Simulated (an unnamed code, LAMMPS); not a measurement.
## Which site? a vacancy of O in glassy 81B2O3-19MgO (mol %) (137 atoms)

At which site of glassy 81B2O3-19MgO (mol %) (137 atoms) does a vacancy of O cost least, and what about the site decides it?

Calculated with the unnamed code; Kohn-Sham DFT, PBE, PAW (set soft_2), plane waves.

## 1. Starting point

The cell holds 137 atoms: 50 B, 6 Mg and 81 O. Cell: a = 11.477 Å, b = 11.477 Å, c = 11.477 Å, α = 90.0°, β = 90.0°, γ = 90.0°. 137 atoms (50 B, 6 Mg, 81 O) placed at random at 2.03 g/cm³, melted at 3000 K for 20 ps at fixed volume with the Buckingham and Coulomb pair potential of Guillot and Sator (Geochim. Cosmochim. Acta 71, 1249 (2007)) with the boron terms of Wang et al. (J. Non-Cryst. Solids 498, 294 (2018)). Quenched from 3000 K to 300 K at 20 K/ps and fixed volume, held 10 ps at zero pressure.

Limits known from the start: The quench rate of 20 K/ps is many orders above laboratory rates, so the cell is likely richer in defects and strain than a real sample. The network of bonds at the start is that of the classical potential that made the cell, and needn't be the one that DFT or experiment would give. Only the Γ point is sampled, in a cell whose shortest periodic width is 11 Å.

## 2. Single point at the start

A single point comes first, to see the forces before anything moves.

Contents of input.yaml:

```yaml
crystal:
  lattice:
    - [11.4773, 0.0, 0.0]
    - [0.0, 11.4773, 0.0]
    - [0.0, 0.0, 11.4773]
  atoms:
    - { symbol: B, position: [0.2711, 0.35888, 0.2396] }
    - { symbol: B, position: [0.24279, 0.77473, 0.88626] }
    - { symbol: B, position: [0.51301, 0.3999, 0.97597] }
    - { symbol: B, position: [0.97026, 0.61362, 0.70135] }
    - { symbol: B, position: [0.73118, 0.21973, 0.64441] }
    - { symbol: B, position: [0.67828, 0.91597, 0.60256] }
    - { symbol: B, position: [0.57151, 0.08821, 0.0113] }
    - { symbol: B, position: [0.7567, 0.17674, 0.87474] }
    - { symbol: B, position: [0.88557, 0.89726, 0.68867] }
    - { symbol: B, position: [0.01955, 0.55266, 0.30824] }
    - { symbol: B, position: [0.5737, 0.62537, 0.02734] }
    - { symbol: B, position: [0.9559, 0.98531, 0.07055] }
    - { symbol: B, position: [0.97568, 0.8217, 0.48335] }
    - { symbol: B, position: [0.25969, 0.57539, 0.2271] }
    - { symbol: B, position: [0.53217, 0.29021, 0.56243] }
    - { symbol: B, position: [0.80259, 0.76196, 0.32032] }
    - { symbol: B, position: [0.16005, 0.61328, 0.00949] }
    - { symbol: B, position: [0.64412, 0.6282, 0.37157] }
    - { symbol: B, position: [0.37634, 0.05913, 0.87591] }
    - { symbol: B, position: [0.13118, 0.77485, 0.33613] }
    - { symbol: B, position: [0.80117, 0.60639, 0.97291] }
    - { symbol: B, position: [0.00266, 0.46766, 0.52967] }
    - { symbol: B, position: [0.19064, 0.07081, 0.02114] }
    - { symbol: B, position: [0.22577, 0.14474, 0.32581] }
    - { symbol: B, position: [0.43636, 0.04857, 0.39172] }
    - { symbol: B, position: [0.96366, 0.04335, 0.84882] }
    - { symbol: B, position: [0.40489, 0.6428, 0.39944] }
    - { symbol: B, position: [0.59814, 0.70956, 0.64543] }
    - { symbol: B, position: [0.90214, 0.75988, 0.10626] }
    - { symbol: B, position: [0.77019, 0.44078, 0.44345] }
    - { symbol: B, position: [0.13374, 0.1121, 0.70089] }
    - { symbol: B, position: [0.24112, 0.87368, 0.15158] }
    [... 99 atom lines left out ...]
    - { symbol: O, position: [0.50497, 0.31249, 0.06513] }
    - { symbol: O, position: [0.67374, 0.13706, 0.96722] }
    - { symbol: O, position: [0.99324, 0.50431, 0.41769] }
    - { symbol: O, position: [0.23653, 0.46921, 0.28343] }
    - { symbol: O, position: [0.36968, 0.99638, 0.77095] }
    - { symbol: O, position: [0.33381, 0.09, 0.33501] }
kpoints:
  mp_grid: { grid: [1, 1, 1] }
hamiltonian:
  xc: pbe
scf:
  occupations: { method: fixed }
output:
  forces: true
```

Launch:

```sh
dft run input.yaml --threads 4 --pin off --max-ram 8192MiB --backend cpu --events-out ev --progress --plain --runs-dir out
```

Numbers of over 12 decimals in the logs are rounded to 6 here.

Output:

```text
[...]
Pseudopotentials: kind: paw
Pseudopotential: B, paw, valence charge 3, recommended cutoff 420 eV (normal), B.paw
Pseudopotential: Mg, paw, valence charge 10, recommended cutoff 420 eV (normal), Mg.paw
Pseudopotential: O, paw, valence charge 6, recommended cutoff 420 eV (normal), O.paw
[...]
Crystal: 137 atoms, lattice volume = 1511.887 Å³
Basis set: ecut = 420 eV, 29423 PW (Γ), exchange–correlation on 160×160×160 points (8 copies of the dense FFT grid, shifted against one another)
Bands: 485, of which v1, the nominal top of the filled ones, is band 348 counted from 1 (347 counted from 0)
Symmetry: 1 space group operations
Space group: P1 (ITA 1), of the structure as read, at distance tolerance 1.1e-4 Å
k-points: 1
[...]
Initial density: superposition of atomic densities (neutral atoms: chi_scale 0, normalization atom), corrected by the library's trained network
Initial wavefunctions: pseudopotential atomic-orbital guess
[...]
SCF iter   1: F=—  HF=-65407.032366 eV  |F-HF|=—  |Δ(HF+E_count)|=         —  Δρ=4.34e-3  dr2=3.44e-1  ethr=1.77e-3  ⟨swp⟩=6.0  Hψ=1507  notcnv=0  defer=134
preconditioner: auto → Resta (q_TF=auto, 2.397 Å⁻¹)  ε∞=3.0  [insulator: Δε(μ)=3.554 eV  Ē_g=17.006 eV  n_scr=364 (ndim 8)  ℏωp=24.3 eV  f_vac=0.166  ε∞_Penn≈3.0]
SCF iter   2: F=—  HF=-65406.989526 eV  |F-HF|=—  |Δ(HF+E_count)|=   4.28e-2  Δρ=2.15e-3  dr2=6.85e-2  ethr=4.95e-5  ⟨swp⟩=3.0  Hψ=741  notcnv=0  defer=135
SCF iter   3: F=—  HF=-65406.986731 eV  |F-HF|=—  |Δ(HF+E_count)|=   2.80e-3  Δρ=8.63e-4  dr2=1.69e-2  ethr=9.84e-6  ⟨swp⟩=4.0  Hψ=603  notcnv=0  defer=106
automatic band count: iteration 3 solves 456 bands in place of 485: the levels show a gap, and the empty bands left out lie too high to hold charge; the band table lists the bands solved (type scf.n_extra_bands for more)
SCF iter   4: F=—  HF=-65406.984380 eV  |F-HF|=—  |Δ(HF+E_count)|=   2.35e-3  Δρ=2.69e-4  dr2=1.25e-3  ethr=2.43e-6  ⟨swp⟩=3.0  Hψ=602  notcnv=0  defer=106
SCF iter   5: F=—  HF=-65406.984392 eV  |F-HF|=—  |Δ(HF+E_count)|=   1.27e-5  Δρ=1.78e-4  dr2=4.04e-4  ethr=1.79e-7  ⟨swp⟩=2.0  Hψ=676  notcnv=0  defer=106
SCF iter   6: F=—  HF=-65406.984351 eV  |F-HF|=—  |Δ(HF+E_count)|=   4.17e-5  Δρ=4.66e-5  dr2=2.97e-5  ethr=5.80e-8  ⟨swp⟩=2.0  Hψ=675  notcnv=0  defer=106
SCF iter   7: F=—  HF=-65406.983916 eV  |F-HF|=—  |Δ(HF+E_count)|=   4.35e-4  Δρ=2.17e-5  dr2=6.09e-6  ethr=4.26e-9  ⟨swp⟩=3.0  Hψ=805  notcnv=0  defer=106
SCF iter   8: F=—  HF=-65406.983917 eV  |F-HF|=—  |Δ(HF+E_count)|=   7.86e-7  Δρ=7.27e-6  dr2=7.40e-7  ethr=8.75e-10  ⟨swp⟩=3.0  Hψ=676  notcnv=0  defer=106
SCF iter   9: F=-65406.983917 eV  HF=-65406.983917 eV  |F-HF|=3.33e-9  |Δ(HF+E_count)|=   1.91e-7  Δρ=2.42e-6  dr2=9.43e-8  ethr=1.44e-11  ⟨swp⟩=3.0  Hψ=1514  notcnv=0
SCF 1 converged in 9 iterations: F = -65406.983917 eV  dr2 = 9.43e-8
[...]
SCF converged after 9 iterations
Free energy (F): -65406.983917 eV
Harris-Foulkes:  -65406.983917 eV  (|F-HF|=3.33e-9)
Internal energy: -65406.983917 eV  (E = F + TS)
E sigma→0 (E₀):  -65406.983917 eV
Fermi energy:    3.499547 eV
--- Per-component energies (eV) ---
[...]
Σ components = -65406.983917   (vs F -65406.983917, Δ=0.00e0)
--- Forces (eV/Å), atoms counted from 1 ---
  atom   1  B     -0.69900002    -1.38513849    -5.24097271
  atom   2  B      2.17250637    -2.24463171    -2.31231107
  atom   3  B      1.19189505     0.70621598     0.15161288
  atom   4  B     -2.54371945    -0.58287496    -0.72425304
[...]
atom 137  O      0.89147171    -0.26416016     0.35996216
  max |Σ_I F_I| component: 6.90e-5 eV/Å
```

It took 20 s on 4 threads of Arm Neoverse V1, shared host; peak memory 2 GiB.

The r.m.s. force at the start is 1.2 eV/Å.

## 3. Relaxation

The atoms are relaxed in the fixed cell, aiming at the force tolerance of the input.

Contents of input.yaml:

```yaml
crystal:
  lattice:
    - [11.4773, 0.0, 0.0]
    - [0.0, 11.4773, 0.0]
    - [0.0, 0.0, 11.4773]
  atoms:
    [... the 137 atom lines of step 2 ...]
kpoints:
  mp_grid: { grid: [1, 1, 1] }
hamiltonian:
  xc: pbe
scf:
  occupations: { method: fixed }
output:
  forces: true
relax:
  f_tol: 0.05
  max_steps: 120
```

Output:

```text
[...]
Crystal: 137 atoms, lattice volume = 1511.887 Å³
Basis set: ecut = 420 eV, 29423 PW (Γ), exchange–correlation on 160×160×160 points (8 copies of the dense FFT grid, shifted against one another)
Bands: 485, of which v1, the nominal top of the filled ones, is band 348 counted from 1 (347 counted from 0)
Symmetry: 1 space group operations
[...]
k-points: 1
[...]
SCF iter   1: F=—  HF=-65407.032367 eV  |F-HF|=—  |Δ(HF+E_count)|=         —  Δρ=4.34e-3  dr2=3.44e-1  ethr=1.77e-3  ⟨swp⟩=6.0  Hψ=1507  notcnv=0  defer=134
[...]
SCF iter   6: F=-65406.983908 eV  HF=-65406.983906 eV  |F-HF|=1.97e-6  |Δ(HF+E_count)|=   3.66e-5  Δρ=4.60e-5  dr2=2.89e-5  ethr=8.98e-9  ⟨swp⟩=3.0  Hψ=1816  notcnv=0
SCF 1 converged in 6 iterations: F = -65406.983908 eV  dr2 = 2.89e-5
[...]
relax step   1: F+E_penalty+E_count = -65406.98390780 eV  Δ(F+E_penalty+E_count) = +0.000e0 eV  max|allowed force component| = 5.241e0 eV/Å  Δτ_max = 0.0000 Å  (6 SCF iters, dr2 threshold 6.25e-5 eV, accepted)
[... from here on, the SCF cycles and remarks between the steps are left out ...]
relax step   2: F+E_penalty+E_count = -65414.54262809 eV  Δ(F+E_penalty+E_count) = -7.559e0 eV  max|allowed force component| = 3.144e0 eV/Å  Δτ_max = 0.1963 Å  (7 SCF iters, dr2 threshold 1.00e-4 eV, accepted)
relax step   3: F+E_penalty+E_count = -65417.63716109 eV  Δ(F+E_penalty+E_count) = -3.095e0 eV  max|allowed force component| = 1.225e0 eV/Å  Δτ_max = 0.2000 Å  (7 SCF iters, dr2 threshold 1.00e-4 eV, accepted)
relax step   4: F+E_penalty+E_count = -65419.02688416 eV  Δ(F+E_penalty+E_count) = -1.390e0 eV  max|allowed force component| = 4.283e-1 eV/Å  Δτ_max = 0.2000 Å  (7 SCF iters, dr2 threshold 1.00e-4 eV, accepted)
relax step   5: F+E_penalty+E_count = -65419.48570561 eV  Δ(F+E_penalty+E_count) = -4.588e-1 eV  max|allowed force component| = 4.853e-1 eV/Å  Δτ_max = 0.1358 Å  (7 SCF iters, dr2 threshold 2.24e-5 eV, accepted)
relax step   6: F+E_penalty+E_count = -65419.92938805 eV  Δ(F+E_penalty+E_count) = -4.437e-1 eV  max|allowed force component| = 3.893e-1 eV/Å  Δτ_max = 0.2000 Å  (7 SCF iters, dr2 threshold 2.88e-5 eV, accepted)
relax step   7: F+E_penalty+E_count = -65420.20525936 eV  Δ(F+E_penalty+E_count) = -2.759e-1 eV  max|allowed force component| = 3.963e-1 eV/Å  Δτ_max = 0.1949 Å  (6 SCF iters, dr2 threshold 9.76e-5 eV, accepted)
relax step   8: F+E_penalty+E_count = -65420.33838342 eV  Δ(F+E_penalty+E_count) = -1.331e-1 eV  max|allowed force component| = 6.723e-1 eV/Å  Δτ_max = 0.2000 Å  (6 SCF iters, dr2 threshold 1.00e-4 eV, accepted)
relax step   9: F+E_penalty+E_count = -65420.43933469 eV  Δ(F+E_penalty+E_count) = -1.010e-1 eV  max|allowed force component| = 3.073e-1 eV/Å  Δτ_max = 0.0759 Å  (6 SCF iters, dr2 threshold 1.00e-4 eV, accepted)
relax step  10: F+E_penalty+E_count = -65420.65010996 eV  Δ(F+E_penalty+E_count) = -2.108e-1 eV  max|allowed force component| = 3.956e-1 eV/Å  Δτ_max = 0.2000 Å  (7 SCF iters, dr2 threshold 1.97e-5 eV, accepted)
relax step  11: F+E_penalty+E_count = -65420.86643543 eV  Δ(F+E_penalty+E_count) = -2.163e-1 eV  max|allowed force component| = 4.085e-1 eV/Å  Δτ_max = 0.2000 Å  (7 SCF iters, dr2 threshold 3.27e-5 eV, accepted)
relax step  12: F+E_penalty+E_count = -65420.43427877 eV  Δ(F+E_penalty+E_count) = +4.322e-1 eV  max|allowed force component| = 1.254e0 eV/Å  Δτ_max = 0.1960 Å  (6 SCF iters, dr2 threshold 1.00e-4 eV, rejected (line search))
relax step  13: F+E_penalty+E_count = -65421.01398749 eV  Δ(F+E_penalty+E_count) = -1.476e-1 eV  max|allowed force component| = 2.365e-1 eV/Å  Δτ_max = 0.0954 Å  (10 SCF iters, accepted)
relax step  14: F+E_penalty+E_count = -65421.10843387 eV  Δ(F+E_penalty+E_count) = -9.445e-2 eV  max|allowed force component| = 2.063e-1 eV/Å  Δτ_max = 0.1000 Å  (6 SCF iters, dr2 threshold 1.87e-5 eV, accepted)
relax step  15: F+E_penalty+E_count = -65421.21411938 eV  Δ(F+E_penalty+E_count) = -1.057e-1 eV  max|allowed force component| = 1.983e-1 eV/Å  Δτ_max = 0.1500 Å  (6 SCF iters, dr2 threshold 1.43e-5 eV, accepted)
relax step  16: F+E_penalty+E_count = -65421.29052754 eV  Δ(F+E_penalty+E_count) = -7.641e-2 eV  max|allowed force component| = 2.746e-1 eV/Å  Δτ_max = 0.1945 Å  (6 SCF iters, dr2 threshold 2.99e-5 eV, accepted)
relax step  17: F+E_penalty+E_count = -65421.38023817 eV  Δ(F+E_penalty+E_count) = -8.971e-2 eV  max|allowed force component| = 2.834e-1 eV/Å  Δτ_max = 0.2000 Å  (6 SCF iters, dr2 threshold 6.96e-5 eV, accepted)
relax step  18: F+E_penalty+E_count = -65421.41850155 eV  Δ(F+E_penalty+E_count) = -3.826e-2 eV  max|allowed force component| = 3.181e-1 eV/Å  Δτ_max = 0.1440 Å  (6 SCF iters, dr2 threshold 8.03e-5 eV, accepted)
relax step  19: F+E_penalty+E_count = -65421.50868311 eV  Δ(F+E_penalty+E_count) = -9.018e-2 eV  max|allowed force component| = 2.885e-1 eV/Å  Δτ_max = 0.2000 Å  (6 SCF iters, dr2 threshold 1.00e-4 eV, accepted)
relax step  20: F+E_penalty+E_count = -65421.62733324 eV  Δ(F+E_penalty+E_count) = -1.187e-1 eV  max|allowed force component| = 2.969e-1 eV/Å  Δτ_max = 0.2000 Å  (6 SCF iters, dr2 threshold 6.85e-5 eV, accepted)
relax step  21: F+E_penalty+E_count = -65421.70823487 eV  Δ(F+E_penalty+E_count) = -8.090e-2 eV  max|allowed force component| = 6.229e-1 eV/Å  Δτ_max = 0.1950 Å  (6 SCF iters, dr2 threshold 7.25e-5 eV, accepted)
relax step  22: F+E_penalty+E_count = -65421.84728618 eV  Δ(F+E_penalty+E_count) = -1.391e-1 eV  max|allowed force component| = 2.368e-1 eV/Å  Δτ_max = 0.2000 Å  (6 SCF iters, dr2 threshold 1.00e-4 eV, accepted)
relax step  23: F+E_penalty+E_count = -65421.87071175 eV  Δ(F+E_penalty+E_count) = -2.343e-2 eV  max|allowed force component| = 2.802e-1 eV/Å  Δτ_max = 0.1668 Å  (7 SCF iters, dr2 threshold 8.10e-6 eV, accepted)
relax step  24: F+E_penalty+E_count = -65421.85324297 eV  Δ(F+E_penalty+E_count) = +1.747e-2 eV  max|allowed force component| = 4.709e-1 eV/Å  Δτ_max = 0.2000 Å  (7 SCF iters, dr2 threshold 1.13e-5 eV, rejected (line search))
relax step  25: F+E_penalty+E_count = -65421.92919901 eV  Δ(F+E_penalty+E_count) = -5.849e-2 eV  max|allowed force component| = 1.055e-1 eV/Å  Δτ_max = 0.0971 Å  (9 SCF iters, accepted)
relax step  26: F+E_penalty+E_count = -65421.93185989 eV  Δ(F+E_penalty+E_count) = -2.661e-3 eV  max|allowed force component| = 2.348e-1 eV/Å  Δτ_max = 0.1000 Å  (9 SCF iters, accepted)
relax step  27: F+E_penalty+E_count = -65421.89971649 eV  Δ(F+E_penalty+E_count) = +3.214e-2 eV  max|allowed force component| = 2.788e-1 eV/Å  Δτ_max = 0.1500 Å  (7 SCF iters, dr2 threshold 7.82e-6 eV, rejected (line search))
relax step  28: F+E_penalty+E_count = -65421.95803945 eV  Δ(F+E_penalty+E_count) = -2.618e-2 eV  max|allowed force component| = 7.008e-2 eV/Å  Δτ_max = 0.0750 Å  (9 SCF iters, accepted)
relax step  29: F+E_penalty+E_count = -65421.95234262 eV  Δ(F+E_penalty+E_count) = +5.697e-3 eV  max|allowed force component| = 1.460e-1 eV/Å  Δτ_max = 0.0750 Å  (9 SCF iters, rejected (line search))
relax step  30: F+E_penalty+E_count = -65421.96705110 eV  Δ(F+E_penalty+E_count) = -9.012e-3 eV  max|allowed force component| = 7.855e-2 eV/Å  Δτ_max = 0.0371 Å  (8 SCF iters, accepted)
relax step  31: F+E_penalty+E_count = -65421.96775884 eV  Δ(F+E_penalty+E_count) = -7.077e-4 eV  max|allowed force component| = 2.694e-2 eV/Å  Δτ_max = 0.0067 Å  (7 SCF iters, accepted)
SCF converged after 7 iterations
Free energy (F): -65421.967759 eV
[...]
Internal energy: -65421.967759 eV  (E = F + TS)
E sigma→0 (E₀):  -65421.967759 eV
Fermi energy:    2.402177 eV
[...]
Σ components = -65421.967759   (vs F -65421.967759, Δ=0.00e0)
--- Forces (eV/Å), atoms counted from 1 ---
  atom   1  B      0.01592184    -0.00546669    -0.01342354
  atom   2  B     -0.00093563     0.00635024    -0.00392322
  atom   3  B     -0.00843928    -0.00804944     0.00328415
  atom   4  B     -0.00010981     0.00236239     0.00104647
[...]
atom 137  O      0.00287689    -0.00963707    -0.00489208
  max |Σ_I F_I| component: 5.62e-5 eV/Å
--- Relaxed structure (31 steps of the walk, 27 accepted, 0 SCFs on fresh bases) ---
  F+E_penalty+E_count = -65421.96775884 eV   max|allowed force component| = 2.694e-2 eV/Å
  atoms:
    - { symbol: B, position: [0.301853, 0.323571, 0.228390] }
    - { symbol: B, position: [0.237743, 0.745362, 0.882913] }
    - { symbol: B, position: [0.528344, 0.420151, 0.957361] }
    - { symbol: B, position: [0.948143, 0.627276, 0.691284] }
[...]
- { symbol: O, position: [0.266965, 0.054137, 0.417073] }
```

Wall time 7.7 min (4 threads); peak memory 2 GiB; 30 min of CPU time.

The relaxation converged after 31 steps, 15.0 eV below its start, with a largest force component of 0.027 eV/Å.

(Continued in part 2 of 3.)

[Logs are printed without paths, hosts, clocks, repeated set-up lines and the standing remarks that a program may print on its own settings, such as how far it seeks lower states.]

[Hosts, paths, dates, database ids (printed as entryN), source tags and the programs' standing remarks are cut or masked in the printed files.]
